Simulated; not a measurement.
# Eu2CuO4: which magnetic order is lowest

Does Eu2CuO4 prefer parallel or opposed moments?

Main program and level: unnamed code; PBE with U = 6 eV on Cu d and U = 6 eV on Eu f; plane-wave spin-polarised DFT, collinear, PAW, self-consistent single point; PAW set soft_1.

Most raw output is cut from this account.

In doubt: warnings of the run leave room for a lower electronic state (step 3), so energies may not be the lowest and differences between runs may mislead.

## Step 1: Starting point

The structure is tetragonal, space group I4/mmm (No. 139). The conventional cell has a = 3.905 Å, b = 3.905 Å, c = 11.912 Å, α = 90.00°, β = 90.00°, γ = 90.00°. Eu has 8 O at 2.30 to 2.63 Å nearest. Cu has 4 O at 1.95 Å nearest. Nearest to O lie 4 Eu at 2.30 Å. Nearest to O lie 2 Cu at 1.95 Å and 4 Eu at 2.63 Å. Farther neighbours and most contacts between anions are not listed.

## Step 2: Start 1: ferro +++

The density is converged from the given moments; the state reached depends on that start.

All moments start parallel, the simplest order.

Contents of input.yaml:

```yaml
crystal:
  lattice:
    - [-1.9524, 1.9524, 5.95615]
    - [1.9524, -1.9524, 5.95615]
    - [1.9524, 1.9524, -5.95615]
  atoms:
    - { symbol: Eu, position: [0.64775213, 0.64775213, 0.0], spin: 7.0 }
    - { symbol: Eu, position: [0.35224787, 0.35224787, 0.0], spin: 7.0 }
    - { symbol: Cu, position: [0.0, 0.0, 0.0], spin: 1.0 }
    - { symbol: O, position: [0.75, 0.25, 0.5] }
    - { symbol: O, position: [0.25, 0.75, 0.5] }
    - { symbol: O, position: [0.5, 0.0, 0.5] }
    - { symbol: O, position: [0.0, 0.5, 0.5] }
magnetization:
  spin_polarized: true
kpoints:
  mp_grid: { grid: [8, 8, 8] }
hamiltonian:
  xc: pbe
  hubbard:
    sites:
      - { species: Cu, l: d, u_eff: 6.0 }
      - { species: Eu, l: f, u_eff: 6.0 }
    projectors: ortho-atomic
  pseudopotentials: { kind: paw, paw: { folder: soft_1 } }
scf:
  occupations: { method: fermi_dirac, width: 0.05 }
checkpoint:
  write: ground.run
  compress: false
  write_wavefunctions: false
  write_every: 100000
```

Started as:

```console
dft run input.yaml --threads 4 --pin off --max-ram 15360MiB --backend cpu --events-out ev --progress --plain --runs-dir out
```

It took 2.2 min on 4 threads of Arm Neoverse V2, shared host; peak memory 3.9 GiB; 8.5 min of CPU time.

Site moment by atom:

```
atom  site moment (μB)
 Eu1              5.89
 Eu2              5.89
 Cu3              0.13
  O4             -0.07
  O5             -0.07
  O6             -0.01
  O7             -0.01
```

The run ends ferromagnetic, with moments up to 5.89 μB; some typed moments fell under 0.15 μB.

## Step 3: Order 2, typed as antiferro q=(0,1/2,0) +−−++−

Wavevectors q are in fractions of the reciprocal vectors of the first cell as typed.

Opposed moments come next; the k mesh has the same density, so that energies compare.

To compare like with like, the orbital state of the lowest run so far is carried over.

This order needs a doubled cell of 14 atoms.

Contents of input.yaml:

```yaml
crystal:
  lattice:
    - [-1.9524, 1.9524, 5.95615]
    - [3.9048, -3.9048, 11.9123]
    - [1.9524, 1.9524, -5.95615]
  atoms:
    - { symbol: Eu, position: [0.64775213, 0.323876065, 0.0], spin: 7.0 }
    - { symbol: Eu, position: [0.64775213, 0.823876065, 0.0], spin: -7.0 }
    - { symbol: Eu, position: [0.35224787, 0.176123935, 0.0], spin: -7.0 }
    - { symbol: Eu, position: [0.35224787, 0.676123935, 0.0], spin: 7.0 }
    - { symbol: Cu, position: [0.0, 0.0, 0.0], spin: 1.0 }
    - { symbol: Cu, position: [0.0, 0.5, 0.0], spin: -1.0 }
    - { symbol: O, position: [0.75, 0.125, 0.5] }
    - { symbol: O, position: [0.75, 0.625, 0.5] }
    - { symbol: O, position: [0.25, 0.375, 0.5] }
    - { symbol: O, position: [0.25, 0.875, 0.5] }
    - { symbol: O, position: [0.5, 0.0, 0.5] }
    - { symbol: O, position: [0.5, 0.5, 0.5] }
    - { symbol: O, position: [0.0, 0.25, 0.5] }
    - { symbol: O, position: [0.0, 0.75, 0.5] }
magnetization:
  spin_polarized: true
kpoints:
  mp_grid: { grid: [8, 4, 8] }
hamiltonian:
  xc: pbe
  hubbard:
    occupation_matrices:
      a0_more:
        matrix:
          - [0.998, 0.0, 0.0, 0.0, 0.0, 0.0, 0.0]
          - [0.0, 0.998, 0.0, 0.0, 0.0, 0.0, 0.0]
          - [0.0, 0.0, 0.998, 0.0, 0.0, 0.0, 0.0]
          - [0.0, 0.0, 0.0, 0.0889, 0.0, 0.0, 0.0]
          - [0.0, 0.0, 0.0, 0.0, 0.998, 0.0, 0.0]
          - [0.0, 0.0, 0.0, 0.0, 0.0, 0.998, 0.0]
          - [0.0, 0.0, 0.0, 0.0, 0.0, 0.0, 0.998]
      a0_less:
        matrix:
          - [0.0071, 0.0, 0.0, 0.0, 0.0, 0.0, 0.0]
          - [0.0, 0.0076, 0.0, 0.0, 0.0, 0.0002, 0.0]
          - [0.0, 0.0, 0.0076, 0.0, 0.0, 0.0, -0.0002]
          - [0.0, 0.0, 0.0, 0.0293, 0.0, 0.0, 0.0]
          - [0.0, 0.0, 0.0, 0.0, 0.006, 0.0, 0.0]
          - [0.0, 0.0002, 0.0, 0.0, 0.0, 0.0091, 0.0]
          - [0.0, 0.0, -0.0002, 0.0, 0.0, 0.0, 0.0091]
      a1_more:
        matrix:
          - [0.998, 0.0, 0.0, 0.0, 0.0, 0.0, 0.0]
          - [0.0, 0.998, 0.0, 0.0, 0.0, 0.0, 0.0]
          - [0.0, 0.0, 0.998, 0.0, 0.0, 0.0, 0.0]
          - [0.0, 0.0, 0.0, 0.0889, 0.0, 0.0, 0.0]
          - [0.0, 0.0, 0.0, 0.0, 0.998, 0.0, 0.0]
          - [0.0, 0.0, 0.0, 0.0, 0.0, 0.998, 0.0]
          - [0.0, 0.0, 0.0, 0.0, 0.0, 0.0, 0.998]
      a1_less:
        matrix:
          - [0.0071, 0.0, 0.0, 0.0, 0.0, 0.0, 0.0]
          - [0.0, 0.0076, 0.0, 0.0, 0.0, 0.0002, 0.0]
          - [0.0, 0.0, 0.0076, 0.0, 0.0, 0.0, -0.0002]
          - [0.0, 0.0, 0.0, 0.0293, 0.0, 0.0, 0.0]
          - [0.0, 0.0, 0.0, 0.0, 0.006, 0.0, 0.0]
          - [0.0, 0.0002, 0.0, 0.0, 0.0, 0.0091, 0.0]
          - [0.0, 0.0, -0.0002, 0.0, 0.0, 0.0, 0.0091]
      a2_more:
        matrix:
          - [0.9767, 0.0, 0.0, 0.0, 0.0]
          - [0.0, 0.9958, 0.0, 0.0, 0.0]
          - [0.0, 0.0, 0.9958, 0.0, 0.0]
          - [0.0, 0.0, 0.0, 0.8726, 0.0]
          - [0.0, 0.0, 0.0, 0.0, 0.9971]
      a2_less:
        matrix:
          - [0.9761, 0.0, 0.0, 0.0, 0.0]
          - [0.0, 0.996, 0.0, 0.0, 0.0]
          - [0.0, 0.0, 0.996, 0.0, 0.0]
          - [0.0, 0.0, 0.0, 0.7553, 0.0]
          - [0.0, 0.0, 0.0, 0.0, 0.997]
    sites:
      - { site: 0, l: f, u_eff: 6.0, starting_ns: [{ spin: up, occupation_matrix: a0_more }, { spin: down, occupation_matrix: a0_less }] }
      - { site: 1, l: f, u_eff: 6.0, starting_ns: [{ spin: up, occupation_matrix: a0_less }, { spin: down, occupation_matrix: a0_more }] }
      - { site: 2, l: f, u_eff: 6.0, starting_ns: [{ spin: up, occupation_matrix: a1_less }, { spin: down, occupation_matrix: a1_more }] }
      - { site: 3, l: f, u_eff: 6.0, starting_ns: [{ spin: up, occupation_matrix: a1_more }, { spin: down, occupation_matrix: a1_less }] }
      - { site: 4, l: d, u_eff: 6.0, starting_ns: [{ spin: up, occupation_matrix: a2_more }, { spin: down, occupation_matrix: a2_less }] }
      - { site: 5, l: d, u_eff: 6.0, starting_ns: [{ spin: up, occupation_matrix: a2_less }, { spin: down, occupation_matrix: a2_more }] }
    projectors: ortho-atomic
  pseudopotentials: { kind: paw, paw: { folder: soft_1 } }
scf:
  occupations: { method: fermi_dirac, width: 0.05 }
  lower_state_search: "off"
checkpoint:
  write: ground.run
  compress: false
  write_wavefunctions: false
  write_every: 100000
output:
  write_density: true
  write_potential: true
  elf: true
  volumetric_format: npy
```

Run time: 73 s. Hardware: 4 threads; peak memory 2.6 GiB.

Site moment by atom:

```
atom  site moment (μB)
 Eu1              5.89
 Eu2             -5.89
 Eu3             -5.89
 Eu4              5.89
 Cu5              0.13
 Cu6             -0.13
  O7              0.03
  O8             -0.03
  O9             -0.03
 O10              0.03
 O11              0.03
 O12             -0.03
 O13              0.00
 O14              0.00
```

The run ends antiferromagnetic, with moments up to 5.89 μB; some typed moments fell under 0.15 μB, 1.73 meV an atom above the first run in free energy.

## Step 4: Run 3 (antiferro q=(1/2,1/2,1/2) +−+−+−)

The shells start from the occupation matrices of the lowest run so far, in the hope that the orders share one orbital state.

The cell is doubled to 14 atoms to hold this order.

This run holds the same structure in another cell (a 6.565 → 13.130 Å, b 13.130 → 11.912 Å, c 6.565 → 3.905 Å, α 145.4 → 90.0°, β 145.4 → 72.7°, γ 49.7 → 24.9°).

Changes to input.yaml since step 3:

```diff
@@ -2,20 +2,20 @@
   lattice:
-    - [-1.9524, 1.9524, 5.95615]
-    - [3.9048, -3.9048, 11.9123]
-    - [1.9524, 1.9524, -5.95615]
+    - [-3.9048, 3.9048, 11.9123]
+    - [0.0, 0.0, 11.9123]
+    - [0.0, 3.9048, 0.0]
   atoms:
-    - { symbol: Eu, position: [0.64775213, 0.323876065, 0.0], spin: 7.0 }
-    - { symbol: Eu, position: [0.64775213, 0.823876065, 0.0], spin: -7.0 }
-    - { symbol: Eu, position: [0.35224787, 0.176123935, 0.0], spin: -7.0 }
-    - { symbol: Eu, position: [0.35224787, 0.676123935, 0.0], spin: 7.0 }
+    - { symbol: Eu, position: [0.0, 0.64775213, 0.0], spin: 7.0 }
+    - { symbol: Eu, position: [0.5, 0.64775213, 0.0], spin: -7.0 }
+    - { symbol: Eu, position: [0.0, 0.35224787, 0.0], spin: 7.0 }
+    - { symbol: Eu, position: [0.5, 0.35224787, 0.0], spin: -7.0 }
[... 13 atom lines left out ...]
     - { symbol: O, position: [0.5, 0.5, 0.5] }
-    - { symbol: O, position: [0.0, 0.25, 0.5] }
-    - { symbol: O, position: [0.0, 0.75, 0.5] }
+    - { symbol: O, position: [0.0, 0.5, 0.5] }
 magnetization:
@@ -23,3 +23,3 @@
 kpoints:
-  mp_grid: { grid: [8, 4, 8] }
+  mp_grid: { grid: [4, 8, 8] }
 hamiltonian:
@@ -81,4 +81,4 @@
       - { site: 1, l: f, u_eff: 6.0, starting_ns: [{ spin: up, occupation_matrix: a0_less }, { spin: down, occupation_matrix: a0_more }] }
-      - { site: 2, l: f, u_eff: 6.0, starting_ns: [{ spin: up, occupation_matrix: a1_less }, { spin: down, occupation_matrix: a1_more }] }
-      - { site: 3, l: f, u_eff: 6.0, starting_ns: [{ spin: up, occupation_matrix: a1_more }, { spin: down, occupation_matrix: a1_less }] }
+      - { site: 2, l: f, u_eff: 6.0, starting_ns: [{ spin: up, occupation_matrix: a1_more }, { spin: down, occupation_matrix: a1_less }] }
+      - { site: 3, l: f, u_eff: 6.0, starting_ns: [{ spin: up, occupation_matrix: a1_less }, { spin: down, occupation_matrix: a1_more }] }
       - { site: 4, l: d, u_eff: 6.0, starting_ns: [{ spin: up, occupation_matrix: a2_more }, { spin: down, occupation_matrix: a2_less }] }
@@ -95,6 +95 @@
   write_every: 100000
-output:
-  write_density: true
-  write_potential: true
-  elf: true
-  volumetric_format: npy
```

It took 28 s on 4 threads; peak memory 1.7 GiB; 1.8 min of CPU time.

Site moment by atom:

```
atom  site moment (μB)
 Eu1              5.89
 Eu2             -5.89
 Eu3              5.89
 Eu4             -5.89
 Cu5              0.14
 Cu6             -0.14
  O7              0.00
  O8              0.00
  O9              0.00
 O10              0.00
 O11              0.06
 O12             -0.06
 O13              0.06
 O14             -0.06
```

The run ends antiferromagnetic, with moments up to 5.89 μB; some typed moments fell under 0.15 μB, 0.289 meV an atom below the first run in free energy.

## Step 5: Run 4 (antiferro q=(0,0,1/2) +−+−+−)

To compare like with like, the orbital state of the lowest run so far is carried over.

This order needs a doubled cell of 14 atoms.

This run holds the same structure in another cell (a 13.130 → 6.565 Å, b 11.912 → 6.565 Å, c 3.905 → 13.130 Å, α 90.0 → 145.4°, β 72.7 → 145.4°, γ 24.9 → 49.7°).

Contents of input.yaml:

```yaml
crystal:
  lattice:
    - [-1.9524, 1.9524, 5.95615]
    - [1.9524, -1.9524, 5.95615]
    - [3.9048, 3.9048, -11.9123]
  atoms:
    - { symbol: Eu, position: [0.64775213, 0.64775213, 0.0], spin: 7.0 }
    - { symbol: Eu, position: [0.64775213, 0.64775213, 0.5], spin: -7.0 }
    - { symbol: Eu, position: [0.35224787, 0.35224787, 0.0], spin: 7.0 }
    - { symbol: Eu, position: [0.35224787, 0.35224787, 0.5], spin: -7.0 }
    - { symbol: Cu, position: [0.0, 0.0, 0.0], spin: 1.0 }
    - { symbol: Cu, position: [0.0, 0.0, 0.5], spin: -1.0 }
    - { symbol: O, position: [0.75, 0.25, 0.25] }
    - { symbol: O, position: [0.75, 0.25, 0.75] }
    - { symbol: O, position: [0.25, 0.75, 0.25] }
    - { symbol: O, position: [0.25, 0.75, 0.75] }
    - { symbol: O, position: [0.5, 0.0, 0.25] }
    - { symbol: O, position: [0.5, 0.0, 0.75] }
    - { symbol: O, position: [0.0, 0.5, 0.25] }
    - { symbol: O, position: [0.0, 0.5, 0.75] }
magnetization:
  spin_polarized: true
kpoints:
  mp_grid: { grid: [8, 8, 4] }
hamiltonian:
  xc: pbe
  hubbard:
    occupation_matrices:
      a0_more:
        matrix:
          - [0.998, 0.0, 0.0, 0.0, 0.0, 0.0, 0.0]
          - [0.0, 0.998, 0.0, 0.0, 0.0, 0.0, 0.0]
          - [0.0, 0.0, 0.998, 0.0, 0.0, 0.0, 0.0]
          - [0.0, 0.0, 0.0, 0.0876, 0.0, 0.0, 0.0]
          - [0.0, 0.0, 0.0, 0.0, 0.998, 0.0, 0.0]
          - [0.0, 0.0, 0.0, 0.0, 0.0, 0.998, 0.0]
          - [0.0, 0.0, 0.0, 0.0, 0.0, 0.0, 0.998]
      a0_less:
        matrix:
          - [0.0072, 0.0, 0.0, 0.0, 0.0, 0.0, 0.0]
          - [0.0, 0.0077, 0.0, 0.0, 0.0, 0.0002, 0.0]
          - [0.0, 0.0, 0.0077, 0.0, 0.0, 0.0, -0.0002]
          - [0.0, 0.0, 0.0, 0.0294, 0.0, 0.0, 0.0]
          - [0.0, 0.0, 0.0, 0.0, 0.006, 0.0, 0.0]
          - [0.0, 0.0002, 0.0, 0.0, 0.0, 0.0092, 0.0]
          - [0.0, 0.0, -0.0002, 0.0, 0.0, 0.0, 0.0092]
      a1_more:
        matrix:
          - [0.998, 0.0, 0.0, 0.0, 0.0, 0.0, 0.0]
          - [0.0, 0.998, 0.0, 0.0, 0.0, 0.0, 0.0]
          - [0.0, 0.0, 0.998, 0.0, 0.0, 0.0, 0.0]
          - [0.0, 0.0, 0.0, 0.0876, 0.0, 0.0, 0.0]
          - [0.0, 0.0, 0.0, 0.0, 0.998, 0.0, 0.0]
          - [0.0, 0.0, 0.0, 0.0, 0.0, 0.998, 0.0]
          - [0.0, 0.0, 0.0, 0.0, 0.0, 0.0, 0.998]
      a1_less:
        matrix:
          - [0.0072, 0.0, 0.0, 0.0, 0.0, 0.0, 0.0]
          - [0.0, 0.0077, 0.0, 0.0, 0.0, 0.0002, 0.0]
          - [0.0, 0.0, 0.0077, 0.0, 0.0, 0.0, -0.0002]
          - [0.0, 0.0, 0.0, 0.0294, 0.0, 0.0, 0.0]
          - [0.0, 0.0, 0.0, 0.0, 0.006, 0.0, 0.0]
          - [0.0, 0.0002, 0.0, 0.0, 0.0, 0.0092, 0.0]
          - [0.0, 0.0, -0.0002, 0.0, 0.0, 0.0, 0.0092]
      a2_more:
        matrix:
          - [0.9771, 0.0, 0.0, 0.0, 0.0]
          - [0.0, 0.9962, 0.0, 0.0, 0.0]
          - [0.0, 0.0, 0.9962, 0.0, 0.0]
          - [0.0, 0.0, 0.0, 0.8724, 0.0]
          - [0.0, 0.0, 0.0, 0.0, 0.9971]
      a2_less:
        matrix:
          - [0.9762, 0.0, 0.0, 0.0, 0.0]
          - [0.0, 0.9958, 0.0, 0.0, 0.0]
          - [0.0, 0.0, 0.9958, 0.0, 0.0]
          - [0.0, 0.0, 0.0, 0.7521, 0.0]
          - [0.0, 0.0, 0.0, 0.0, 0.9969]
    sites:
      - { site: 0, l: f, u_eff: 6.0, starting_ns: [{ spin: up, occupation_matrix: a0_more }, { spin: down, occupation_matrix: a0_less }] }
      - { site: 1, l: f, u_eff: 6.0, starting_ns: [{ spin: up, occupation_matrix: a0_less }, { spin: down, occupation_matrix: a0_more }] }
      - { site: 2, l: f, u_eff: 6.0, starting_ns: [{ spin: up, occupation_matrix: a1_more }, { spin: down, occupation_matrix: a1_less }] }
      - { site: 3, l: f, u_eff: 6.0, starting_ns: [{ spin: up, occupation_matrix: a1_less }, { spin: down, occupation_matrix: a1_more }] }
      - { site: 4, l: d, u_eff: 6.0, starting_ns: [{ spin: up, occupation_matrix: a2_more }, { spin: down, occupation_matrix: a2_less }] }
      - { site: 5, l: d, u_eff: 6.0, starting_ns: [{ spin: up, occupation_matrix: a2_less }, { spin: down, occupation_matrix: a2_more }] }
    projectors: ortho-atomic
  pseudopotentials: { kind: paw, paw: { folder: soft_1 } }
scf:
  occupations: { method: fermi_dirac, width: 0.05 }
  lower_state_search: "off"
checkpoint:
  write: ground.run
  compress: false
  write_wavefunctions: false
  write_every: 100000
```

Elapsed: 32 s, on 4 threads; peak memory 2 GiB.

The program warns that the typed orbital occupations were not kept in this run.

The run ends antiferromagnetic, with moments up to 5.89 μB, 11.4 meV an atom below the first run in free energy.

## Step 6: Order 5, typed as antiferro q=(1/2,1/2,1/2) +−+−−+

To compare like with like, the orbital state of the lowest run so far is carried over.

This order needs a doubled cell of 14 atoms.

Contents of input.yaml:

```yaml
crystal:
  lattice:
    - [-3.9048, 3.9048, 11.9123]
    - [0.0, 0.0, 11.9123]
    - [0.0, 3.9048, 0.0]
  atoms:
    - { symbol: Eu, position: [0.0, 0.64775213, 0.0], spin: 7.0 }
    - { symbol: Eu, position: [0.5, 0.64775213, 0.0], spin: -7.0 }
    - { symbol: Eu, position: [0.0, 0.35224787, 0.0], spin: 7.0 }
    - { symbol: Eu, position: [0.5, 0.35224787, 0.0], spin: -7.0 }
    - { symbol: Cu, position: [0.0, 0.0, 0.0], spin: -1.0 }
    - { symbol: Cu, position: [0.5, 0.0, 0.0], spin: 1.0 }
    - { symbol: O, position: [0.0, 0.25, 0.5] }
    - { symbol: O, position: [0.5, 0.25, 0.5] }
    - { symbol: O, position: [0.5, 0.75, 0.5] }
    - { symbol: O, position: [0.0, 0.75, 0.5] }
    - { symbol: O, position: [0.0, 0.0, 0.5] }
    - { symbol: O, position: [0.5, 0.0, 0.5] }
    - { symbol: O, position: [0.5, 0.5, 0.5] }
    - { symbol: O, position: [0.0, 0.5, 0.5] }
magnetization:
  spin_polarized: true
kpoints:
  mp_grid: { grid: [4, 8, 8] }
hamiltonian:
  xc: pbe
  hubbard:
    occupation_matrices:
      a0_more:
        matrix:
          - [0.998, 0.0, 0.0, 0.0, 0.0, 0.0, 0.0]
          - [0.0, 0.998, 0.0, 0.0, 0.0, 0.0, 0.0]
          - [0.0, 0.0, 0.998, 0.0, 0.0, 0.0, 0.0]
          - [0.0, 0.0, 0.0, 0.0897, 0.0, 0.0, 0.0]
          - [0.0, 0.0, 0.0, 0.0, 0.998, 0.0, 0.0]
          - [0.0, 0.0, 0.0, 0.0, 0.0, 0.998, 0.0]
          - [0.0, 0.0, 0.0, 0.0, 0.0, 0.0, 0.998]
      a0_less:
        matrix:
          - [0.0072, 0.0, 0.0, 0.0, 0.0, 0.0, 0.0]
          - [0.0, 0.0076, 0.0, 0.0, 0.0, 0.0002, 0.0]
          - [0.0, 0.0, 0.0076, 0.0, 0.0, 0.0, -0.0002]
          - [0.0, 0.0, 0.0, 0.0292, 0.0, 0.0, 0.0]
          - [0.0, 0.0, 0.0, 0.0, 0.006, 0.0, 0.0]
          - [0.0, 0.0002, 0.0, 0.0, 0.0, 0.0092, 0.0001]
          - [0.0, 0.0, -0.0002, 0.0, 0.0, 0.0001, 0.0092]
      a1_more:
        matrix:
          - [0.998, 0.0, 0.0, 0.0, 0.0, 0.0, 0.0]
          - [0.0, 0.998, 0.0, 0.0, 0.0, 0.0, 0.0]
          - [0.0, 0.0, 0.998, 0.0, 0.0, 0.0, 0.0]
          - [0.0, 0.0, 0.0, 0.0897, 0.0, 0.0, 0.0]
          - [0.0, 0.0, 0.0, 0.0, 0.998, 0.0, 0.0]
          - [0.0, 0.0, 0.0, 0.0, 0.0, 0.998, 0.0]
          - [0.0, 0.0, 0.0, 0.0, 0.0, 0.0, 0.998]
      a1_less:
        matrix:
          - [0.0072, 0.0, 0.0, 0.0, 0.0, 0.0, 0.0]
          - [0.0, 0.0076, 0.0, 0.0, 0.0, 0.0002, 0.0]
          - [0.0, 0.0, 0.0076, 0.0, 0.0, 0.0, -0.0002]
          - [0.0, 0.0, 0.0, 0.0292, 0.0, 0.0, 0.0]
          - [0.0, 0.0, 0.0, 0.0, 0.006, 0.0, 0.0]
          - [0.0, 0.0002, 0.0, 0.0, 0.0, 0.0092, 0.0001]
          - [0.0, 0.0, -0.0002, 0.0, 0.0, 0.0001, 0.0092]
      a2_more:
        matrix:
          - [0.9807, 0.0, 0.0, 0.0, 0.0]
          - [0.0, 0.9965, -0.0002, 0.0, 0.0]
          - [0.0, -0.0002, 0.9965, 0.0, 0.0]
          - [0.0, 0.0, 0.0, 0.9691, 0.0]
          - [0.0, 0.0, 0.0, 0.0, 0.9972]
      a2_less:
        matrix:
          - [0.9782, 0.0, 0.0, 0.0, 0.0]
          - [0.0, 0.9963, 0.0002, 0.0, 0.0]
          - [0.0, 0.0002, 0.9963, 0.0, 0.0]
          - [0.0, 0.0, 0.0, 0.5426, 0.0]
          - [0.0, 0.0, 0.0, 0.0, 0.9973]
    sites:
      - { site: 0, l: f, u_eff: 6.0, starting_ns: [{ spin: up, occupation_matrix: a0_more }, { spin: down, occupation_matrix: a0_less }] }
      - { site: 1, l: f, u_eff: 6.0, starting_ns: [{ spin: up, occupation_matrix: a0_less }, { spin: down, occupation_matrix: a0_more }] }
      - { site: 2, l: f, u_eff: 6.0, starting_ns: [{ spin: up, occupation_matrix: a1_more }, { spin: down, occupation_matrix: a1_less }] }
      - { site: 3, l: f, u_eff: 6.0, starting_ns: [{ spin: up, occupation_matrix: a1_less }, { spin: down, occupation_matrix: a1_more }] }
      - { site: 4, l: d, u_eff: 6.0, starting_ns: [{ spin: up, occupation_matrix: a2_less }, { spin: down, occupation_matrix: a2_more }] }
      - { site: 5, l: d, u_eff: 6.0, starting_ns: [{ spin: up, occupation_matrix: a2_more }, { spin: down, occupation_matrix: a2_less }] }
    projectors: ortho-atomic
  pseudopotentials: { kind: paw, paw: { folder: soft_1 } }
scf:
  occupations: { method: fermi_dirac, width: 0.05 }
  lower_state_search: "off"
checkpoint:
  write: ground.run
  compress: false
  write_wavefunctions: false
  write_every: 100000
```

It took 38 s on 4 threads; peak memory 2.1 GiB.

The run ends antiferromagnetic, with moments up to 5.89 μB; some typed moments fell under 0.15 μB, 0.164 meV an atom above the first run in free energy.

(Part 1 of 2 ends here.)

[Logs and program files are shortened in this print: banners, set-up blocks, solver, clock and traceback lines can be left out without a mark of their own.]

[Logs are printed without paths, hosts, clocks, repeated set-up lines and the standing remarks that a program may print on its own settings, such as how far it seeks lower states.]

[Hosts, paths, dates, database ids (printed as entryN), source tags and the programs' standing remarks are cut or masked in the printed files.]

[Where a cell is said to come from a database of computed structures, the database is the Materials Project.]
